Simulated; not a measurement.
# Angle-resolved view of four-layer T-CdBr2, part 3 of 3

Wanted: the bands by layer, the work function or ionisation potential, and valence spectra of four-layer T-CdBr2. Spin–orbit coupling is left out of the bands unless a step names it.

DFT, PBEsol, plane-wave PAW, default files, scalar-relativistic.

So far, gap on the k-mesh (eV): step 3 (relaxation) 2.90.

## Step 4: Layer-resolved bands, DOS and potential (continued)

Regions along c: top from 26.8 to 33.2 Å, middle from 16.1 to 20.8 Å.

States with weight above 0.08 nearest the zero at K of the zone, within the window kept, -3.9 to 4.3 eV (levels that the program groups as degenerate share a row):

| E (eV) | weight, total | weight, top | weight, middle |
| --- | --- | --- | --- |
| -2.17 | 1.00 | 0.27 | 0.17 |
| -2.05 | 2.00 | 0.20 | 0.50 |
| -1.00 | 1.00 | 0.10 | 0.26 |
| -0.72 | 1.00 | 0.20 | 0.17 |
| -0.61 | 1.00 | 0.33 | 0.27 |
| -0.61 | 1.00 | 0.01 | 0.21 |
| -0.57 | 1.00 | 0.36 | 0.24 |
| -0.56 | 1.00 | 0.01 | 0.11 |
| -0.42 | 1.00 | 0.17 | 0.08 |
| -0.20 | 1.00 | 0.06 | 0.31 |

States with weight above 0.08 nearest the zero at Γ of the zone, within the window kept, -3.9 to 4.3 eV (levels that the program groups as degenerate share a row):

| E (eV) | weight, total | weight, top | weight, middle |
| --- | --- | --- | --- |
| -0.70 | 1.00 | 0.21 | 0.10 |
| -0.65 | 2.00 | 0.06 | 0.87 |
| -0.59 | 2.00 | 0.23 | 0.29 |
| -0.53 | 2.00 | 0.46 | 0.28 |
| -0.48 | 2.00 | 0.21 | 0.47 |
| -0.30 | 1.00 | 0.08 | 0.31 |
| -0.16 | 2.00 | 0.21 | 0.59 |
| -0.09 | 2.00 | 0.45 | 0.50 |
| -0.03 | 2.00 | 0.47 | 0.11 |
| 0.00 | 2.00 | 0.13 | 0.55 |

States with weight above 0.08 nearest the zero at M of the zone, within the window kept, -3.9 to 4.3 eV (levels that the program groups as degenerate share a row):

| E (eV) | weight, total | weight, top | weight, middle |
| --- | --- | --- | --- |
| -1.49 | 1.00 | 0.24 | 0.11 |
| -1.43 | 1.00 | 0.12 | 0.24 |
| -0.58 | 1.00 | 0.05 | 0.30 |
| -0.52 | 1.00 | 0.19 | 0.15 |
| -0.42 | 1.00 | 0.09 | 0.32 |
| -0.37 | 1.00 | 0.26 | 0.07 |
| -0.29 | 1.00 | 0.21 | 0.19 |
| -0.21 | 1.00 | 0.11 | 0.28 |
| -0.17 | 1.00 | 0.20 | 0.08 |
| -0.08 | 1.00 | 0.07 | 0.32 |

The largest force component on a free atom is 0.053 eV/Å, a little over the usual target of 0.03 eV/Å.

## Step 5: Other settings

This step: DFT, PBEsol, plane-wave PAW, default files, scalar-relativistic; changed: scf.mixing.preconditioner = "local_kerker", total_charge = -1.

Some settings are changed to see whether the read-outs move.

The input, input.yaml:

```yaml
crystal:
  lattice:
    - [3.9163983328, 0.0, 0.0]
    - [-1.9581991664, 3.3917004475, 0.0]
    - [0.0, 0.0, 36.98175]
  atoms:
    - { symbol: Br, position: [0.3333333333, 0.6666666667, 0.7888224191] }
    - { symbol: Cd, position: [0.6666666667, 0.3333333333, 0.7462677855] }
    - { symbol: Br, position: [0.0, 0.0, 0.7039495816] }
    - { symbol: Br, position: [0.6666666667, 0.3333333333, 0.6242240863] }
    - { symbol: Cd, position: [0.3333333333, 0.6666666667, 0.5819582083] }
    - { symbol: Br, position: [0.0, 0.0, 0.5396792462] }
    - { symbol: Br, position: [0.3333333333, 0.6666666667, 0.4603023684] }
    - { symbol: Cd, position: [0.6666666667, 0.3333333333, 0.4180424271] }
    - { symbol: Br, position: [0.0, 0.0, 0.3757592124] }
    - { symbol: Br, position: [0.6666666667, 0.3333333333, 0.2960546164] }
    - { symbol: Cd, position: [0.3333333333, 0.6666666667, 0.2537503035] }
    - { symbol: Br, position: [0.0, 0.0, 0.2111897451] }
kpoints:
  mp_grid: { grid: [12, 12, 1] }
scf:
  occupations: { method: fermi_dirac, width: 0.02 }
  n_extra_bands: 18
  mixing: { preconditioner: local_kerker }
hamiltonian:
  xc: pbesol
  pseudopotentials: { kind: paw }
output:
  forces: true
  write_potential: true
  volumetric_format: []
  dos:
    projected: true
    de: 0.05
    e_range: [-30, 12]
    method: { smearing: { sigma: 0.12, scheme: gaussian } }
total_charge: -1
```

Started as:

```bash
> dft run input.yaml --threads 4 --pin off --max-ram 14336MiB --backend cpu --events-out ev --progress --plain --runs-dir out
```

Numbers of over 12 decimals in the logs are rounded to 6 here.

The log of the run:

```text
[...]
Crystal: 12 atoms, lattice volume = 491.238 Å³
Basis set: ecut = 420 eV, 9711 PW (Γ), exchange–correlation on 54×54×500 points (8 copies of the dense FFT grid, shifted against one another)
Bands: 87, of which v1, the nominal top of the filled ones, is band 69 counted from 1 (68 counted from 0)
Symmetry: 6 space group operations
[...]
k-points: 19 of 144 (time reversal used)
[...]
SCF iter   1: F=—  HF=-54760.752449 eV  |F-HF|=—  |Δ(HF+E_count)|=         —  Δρ=1.48e-1  dr2=1.67e4  ethr=1.77e-3  ⟨swp⟩=16.2  Hψ=11973  notcnv=0  defer=39
[...]
SCF iter  50: F=-54633.242701 eV  HF=-54633.242701 eV  |F-HF|=4.28e-9  |Δ(HF+E_count)|=   4.25e-9  Δρ=4.33e-7  dr2=5.16e-9  ethr=7.30e-11  ⟨swp⟩=27.0  Hψ=16892  notcnv=0
SCF 1 converged in 50 iterations: F = -54633.242701 eV  dr2 = 5.16e-9
[...]
WARN: The input density's exchange-correlation potential varies sharply where the density is thin. Do not read a vacuum level from v_tot or v_xc, or from such a field of the output density. On a cell that repeats whose density bears no net charge and no dipole along the vacuum's axis use v_es (v_loc + v_h of the components); under efield.dipole_correction with no amplitude use v_es + v_field, which holds any external [...]
SCF converged after 50 iterations
Free energy (F): -54633.242701 eV
[...]
Internal energy: -54633.236087 eV  (E = F + TS)
E sigma→0 (E₀):  -54633.239394 eV
Entropy (-TS):   -0.006614 eV (-0.551 meV/atom)
Fermi energy:    5.109326 eV
[...]
--- Forces (eV/Å), atoms counted from 1 ---
  atom   1  Br    -0.00000000     0.00000000     0.47690878
  atom   2  Cd    -0.00000000    -0.00000000    -0.11123584
  atom   3  Br     0.00000000    -0.00000000    -0.19869901
  atom   4  Br     0.00000000    -0.00000000     0.21625292
  atom   5  Cd    -0.00000000     0.00000000    -0.01097272
  atom   6  Br    -0.00000000     0.00000000    -0.19480232
  atom   7  Br    -0.00000000     0.00000000     0.21739250
  atom   8  Cd     0.00000000    -0.00000000    -0.02750682
  atom   9  Br     0.00000000    -0.00000000    -0.19787219
  atom  10  Br     0.00000000    -0.00000000     0.19898585
  atom  11  Cd     0.00000000     0.00000000     0.08665580
  atom  12  Br    -0.00000000     0.00000000    -0.45511288
  max |Σ_I F_I| component: 5.93e-6 eV/Å
--- Band table (eV; the first three rows and the last of 19) ---
  k-point 0: bands = [... 65 lower, 1.3109, 1.3646, 1.3646, 4.1908, 4.4668, 4.7482, 4.9894, 5.3960, ... 14 higher]
  k-point 1: bands = [... 65 lower, 1.2206, 1.3009, 1.3608, 4.5087, 4.7238, 4.8565, 5.1634, 5.5131, ... 14 higher]
  k-point 2: bands = [... 65 lower, 1.2546, 1.2731, 1.3478, 5.0811, 5.2078, 5.2433, 5.4938, 5.6892, ... 14 higher]
  k-point 18: bands = [... 65 lower, 0.7821, 0.8943, 1.1542, 5.6708, 5.7304, 5.7785, 5.7825, 8.1576, ... 14 higher]
```

It took 2.8 min on 4 threads of Arm Neoverse V1, shared host; peak memory 1.5 GiB; 11 min of CPU time.

This run has no spin polarisation although its electron count is odd.

Numbers from this step:

```
free energy                                    : -54633.2427 eV
energy at zero smearing                        : -54633.2394 eV
smearing term TS                               : 0.006614 eV
Fermi energy                                   : 5.109 eV
zero of energy                                 : Fermi level
share of occupied states in no projected shell : 0.0105 of the occupied states in the window
DOS at the Fermi level                         : 4.736 states/eV/cell
```

Maxima picked by a test of local sharpness, so broad peaks and shoulders can be missing; peaks within 0.45 eV of a curve's cut are left out. Valence peaks, by row:

| photon energy (eV) | binding energy (eV) | height (% of the maximum within 13 eV) | main shell | its share (%) |
| --- | --- | --- | --- | --- |
| 21.2 | 10.45 | 100 | Cd 4d | 89.53 |
| 21.2 | 7.45 | 43.94 | Br 4p | 98.14 |
| 21.2 | 6.55 | 33.05 | Br 4p | 99.01 |
| 21.2 | 5.35 | 66.38 | Br 4p | 99.39 |
| 21.2 | 4.4 | 73.52 | Br 4p | 98.67 |
| 21.2 | 4 | 84.45 | Br 4p | 98.48 |
| 100 | 17.2 | 36.81 | Br 4s | 96.89 |
| 100 | 10.4 | 100 | Cd 4d | 98.14 |
| 100 | 7.4 | 8.332 | Br 4p | 65.44 |
| 100 | 6.55 | 4.457 | Br 4p | 91.14 |
| 100 | 5.4 | 8.929 | Br 4p | 94.83 |
| 100 | 4.05 | 11.58 | Br 4p | 87.93 |
| 1487 | 17.2 | 21.47 | Br 4s | 94.9 |
| 1487 | 10.4 | 100 | Cd 4d | 98.58 |
| 1487 | 7.45 | 6.879 | Br 4p | 70.18 |
| 1487 | 6.55 | 4.058 | Br 4p | 90.78 |
| 1487 | 5.35 | 7.734 | Br 4p | 94.5 |
| 1487 | 4 | 10.78 | Br 4p | 87.05 |
| 9252 | 17.2 | 179.9 | Br 4s | 98.74 |
| 9252 | 10.4 | 100 | Cd 4d | 93.63 |
| 9252 | 7.4 | 27.18 | Br 4p | 50.3 |
| 9252 | 6.55 | 11.4 | Br 4p | 92.16 |
| 9252 | 5.4 | 21.71 | Br 4p | 95.3 |
| 9252 | 4 | 28.21 | Br 4p | 94.57 |

Spectra as before, but with a recipe of its own (widths, and in some runs the light), which changes peak heights and what is resolved: Gaussian 0.15 eV, Lorentzian 0.1 eV plus 0 times the binding energy, unpolarised light, analyser at 54.7°, emission 0° from the normal, Fermi edge at 77 K; some photon energies differ too.

The free energy moves by 413.9 meV an atom against the base run.

## Step 6: Summary of results

```
ionisation potential          : 7.07 eV
electron affinity (Kohn–Sham) : 4.17 eV
```

**Reading.** The valence top of four-layer T-CdBr2 lies 7.07 eV below the vacuum and the lowest empty level 4.17 eV. The gap on the path is direct at Γ. The scalar-relativistic gap is 0.19 eV wider than in the crystal as given, the usual direction, since the bands that disperse along the stacking narrow in few sheets; relaxation of the sheet may add to it. At 21.2 eV the valence spectrum has its highest listed peaks within 10.8 eV at 0.3 eV (Br 4p), 1.6 eV (Br 4p), 2.8 eV (Br 4p), 3.7 eV (Br 4p) and 6.8 eV (Cd 4d). At 1486.7 eV the valence spectrum has its highest listed peak within 13 eV at 6.8 eV (Cd 4d). The shell named is the one with most of the intensity, cross sections included, not always the one with most states there. In the main run, from 1486.7 eV towards hard X-rays the Br 4s share grows by 20 points, as its cross section falls more slowly with photon energy than those of the shells it gains on. Semilocal functionals put filled localised shells such as Cd 4d too near the top of the filled states. Spin–orbit coupling is left out, which matters for the heavy atoms here. The affinity uses the Kohn–Sham gap, which is too small, so the true affinity is lower and the true ionisation potential usually higher.

[Logs are printed without paths, hosts, clocks, repeated set-up lines and the standing remarks that a program may print on its own settings, such as how far it seeks lower states.]

[Hosts, paths, dates, database ids (printed as entryN), source tags and the programs' standing remarks are cut or masked in the printed files.]

[Maps of the electrostatic potential energy from the program leave out the sawtooth potential of an applied field or a dipole correction, so their vacuum need not be flat; work functions include it.]
